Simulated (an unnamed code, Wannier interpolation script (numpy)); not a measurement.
# CdSe: cost and accuracy of the Hall conductivities, part 2 of 2

Cheaper and tighter settings are run for CdSe. Which results move, and what do they cost?

unnamed code; PBE, plane waves, spinors with spin–orbit coupling; Wannier interpolation.

So far. Step 8 (Self-consistent run, the unnamed code): The run, held to time reversal, converged; its Fermi energy lies at 7.43 eV on this program's zero. Step 8 (Self-consistent run, the unnamed code): Against the run before, the free energy moves by -2.0 meV an atom.

## Step 9: Wannier functions

Level of this step: PBE plane-wave DFT on spinors with spin-orbit coupling, PAW potentials; Wannier functions (unnamed code).

The Wannier step is made anew for this run.

Trial orbitals: Cd 5s, Cd 4d, Se 4s and Se 4p (20 spinor functions). The windows are counted from 7.41 eV, midway between the highest filled and the lowest empty state of the run before: outer to 10.0 eV above it, frozen to -0.1 eV.

File input.yaml:

```yaml
crystal:
  lattice:
    - [0.0, 3.0702711986, 3.0702711986]
    - [3.0702711986, 0.0, 3.0702711986]
    - [3.0702711986, 3.0702711986, 0.0]
  atoms:
    - { symbol: Cd, position: [0.0, 0.0, 0.0] }
    - { symbol: Se, position: [0.75, 0.75, 0.75] }
kpoints:
  mp_grid: { grid: [8, 8, 8] }
scf:
  occupations: { method: fermi_dirac, width: 0.05 }
  n_extra_bands: 4
  max_iter: 120
hamiltonian:
  xc: pbe
magnetization:
  noncollinear: true
  spin_orbit: true
checkpoint:
  read: ck
output:
  wannier:
    kmesh: [5, 5, 5]
    projections:
      - { species: Cd, l: s, shell: 5 }
      - { species: Cd, l: d, shell: 4 }
      - { species: Se, l: s, shell: 4 }
      - { species: Se, l: p, shell: 4 }
    seedname: w
    disentanglement: { window: [-5.51, 17.41], frozen_window: [-5.51, 7.27] }
```

Started as:

```sh
dft run input.yaml --threads 4 --pin off --max-ram 9216MiB --backend cpu --events-out ev --progress --plain --runs-dir out
```

Numbers of over 12 decimals in the logs are rounded to 6 here.

What it wrote:

```text
[...]
Crystal: 2 atoms, lattice volume = 57.884 Å³
Basis set: ecut = 420 eV, 1139 PW (Γ)
Bands: 40, of which v1, the nominal top of the filled ones, is band 36 counted from 1 (35 counted from 0)
Symmetry: 24 space group operations + 24 with time reversal
[...]
k-points: 29 of 512 (time reversal used)
Projection manifold: j_resolved (fully-relativistic pseudo-atomic orbitals)
[...]
--- Band table (eV; the first three rows and the last of 29) ---
  k-point 0: bands = [... 32 lower, 7.1910, 7.1910, 7.1910, 7.1910, 7.6230, 7.6230, 12.7346, 12.7346]
  k-point 1: bands = [... 32 lower, 6.8392, 6.8392, 7.0629, 7.0810, 8.6207, 8.6207, 12.7211, 12.7211]
  k-point 2: bands = [... 32 lower, 6.5706, 6.5706, 6.7964, 6.8210, 9.3159, 9.3159, 12.9687, 12.9687]
  k-point 28: bands = [... 32 lower, 4.8327, 4.9888, 5.0090, 5.0211, 11.8853, 12.0658, 12.2776, 12.3128]
[key lines of the parts left out:]
SCF converged after 2 iterations
Magnetization: |M| = 0.0000 μB,  M = (+0.0000, +0.0000, +0.0000) μB
Free energy (F): -13727.643831 eV
Fermi energy:    7.433404 eV
```

Elapsed: 6.1 s, on 4 threads of Intel Xeon 6975P-C (Granite Rapids), shared host; peak memory 0.74 GiB.

The run wrote the overlaps, projections and energies for the next step.

## Step 10: Berry-phase sums

The script again builds its own model from the overlaps and sums it.

File berry.in:

```
seed = w
model = projections
fermi_energy = 7.40704
temperature = 300
threads = 4
meshes = 30 30 30  60 60 60  90 90 90
reduce_mesh = true
outer_window = -5.51 17.37
frozen_window = -5.51 7.52
subspace_iterations = 15
spread_steps = 150
start = atomic
broadening = 0.1
plane = -0.5 -0.0 -0.5  1 0 0  0 0 1
plane_points = 61
bands_file = bands.tsv
path = 0 0 0  -0.5 -0.5 0  -0.375 -0.375 0.25  -0.375 -0 0.375  0 0 0  0 0 0.5
check_window = 0.52
```

Started as:

```sh
python berry.py berry.in
```

What it wrote:

```text
Wannier interpolation of Berry-phase quantities

 bands 50, functions 20, k-points 125 (5 5 5), neighbours 8
 states in the outer window: 28 to 30; frozen: 18 to 18
 subspace: Omega_I = 20.8703 A^2 after 15 iterations; least singular value of the projections 5.38e-01; spread descent 16 steps; share on the trial orbitals 0.9921
 total spread 25.9624 A^2
   n      centre (A)                     spread (A^2)
   1    0.0000    0.0000    0.0000     2.5617
   2    0.0000    0.0000    0.0000     2.5617
   3    0.0000    0.0000    0.0000     0.5724
   4    0.0000    0.0000    0.0000     0.5724
   5    0.0000    0.0000    0.0000     0.5912
   6    0.0000    0.0000    0.0000     0.5912
[...]
sums are averaged over 48 operations of the point group (24 with time reversal)

 bands on the path within 0.52 eV of the Fermi level: miss against the run's own, r.m.s. 40.9 meV, largest 115 meV (114 levels)
 model ready after 3 s

 anomalous Hall conductivity at the Fermi level (S/cm)
   mesh            T = 0: yz          zx          xy    |  T: yz          zx          xy       seconds   points summed
   30   30   30          0.0         0.0         0.0  |         0.0         0.0         0.0       7.1     27000
   60   60   60          0.0         0.0         0.0  |         0.0         0.0         0.0       2.0      9000
   90   90   90          0.0         0.0         0.0  |         0.0         0.0         0.0       5.1     24375
 mesh 30 30 30: spin Hall z:xy x:yz y:zx     -12.2     -12.2     -12.2; orbital    -162.3    -162.3    -162.3; Nernst   0.000   0.000   0.000
 mesh 60 60 60: spin Hall z:xy x:yz y:zx     -12.2     -12.2     -12.2; orbital    -162.4    -162.4    -162.4; Nernst   0.000   0.000   0.000
 mesh 90 90 90: spin Hall z:xy x:yz y:zx     -12.2     -12.2     -12.2; orbital    -162.4    -162.4    -162.4; Nernst   0.000   0.000   0.000
 largest part removed by the averaging on the shifted mesh 30 30 30 (noise of model and mesh): ahc 0, shc 0, ohc 0

 at the Fermi level, T = 300 K: states below 18.000, density of states 0.000 /eV a cell
[...]
plasma energies xx yy zz (eV):    0.004    0.004    0.004
[...]
spin Hall conductivity ((hbar/e) S/cm); rows current, columns field
   x         0.0        0.0        0.0
             0.0        0.0      -12.2
             0.0       12.2        0.0
   y         0.0        0.0       12.2
             0.0        0.0        0.0
           -12.2        0.0        0.0
   z         0.0      -12.2        0.0
            12.2        0.0        0.0
             0.0        0.0        0.0
 orbital (atom-centred) Hall conductivity ((hbar/e) S/cm); rows current, columns field
   x         0.0        0.0        0.0
             0.0        0.0     -162.4
             0.0      162.4        0.0
   y         0.0        0.0      162.4
             0.0        0.0        0.0
          -162.4        0.0        0.0
   z         0.0     -162.4        0.0
           162.4        0.0        0.0
             0.0        0.0        0.0
[...]
curvature map on 61 x 61 points: largest |Omega| x y z (A^2)        2.5        0.0        2.5

 done after 18 s
```

The job ended after 19 s (4 threads; peak memory 0.24 GiB).

The frozen window ends too close to the Fermi energy, so its sums are not taken as properties.

This step gave:

* least singular value of the projections: 0.5381
* miss along the path near the Fermi energy, r.m.s.: 0.04093 eV
* miss along the path near the Fermi energy, largest: 0.1152 eV

## Step 11: What came out

* comparison: none obtained

Fewer than two runs gave values that stand (420 eV, SCF 5×5×5, Wannier 3×3×3: the model missed its limits, 420 eV, SCF 6×6×6, Wannier 4×4×4: the model missed its limits and 420 eV, SCF 8×8×8, Wannier 5×5×5: the model missed its limits), so the series gives no comparison.

[Logs and program files are shortened in this print: banners, set-up blocks, solver, clock and traceback lines can be left out without a mark of their own.]

[Logs are printed without paths, hosts, clocks, repeated set-up lines and the standing remarks that a program may print on its own settings, such as how far it seeks lower states.]

[Hosts, paths, dates, database ids (printed as entryN), source tags and the programs' standing remarks are cut or masked in the printed files.]

[Where a cell is said to come from a database of computed structures, the database is the Materials Project.]

[Lattice constants of own cells that a recipe calls measured were typed without a cited source.]
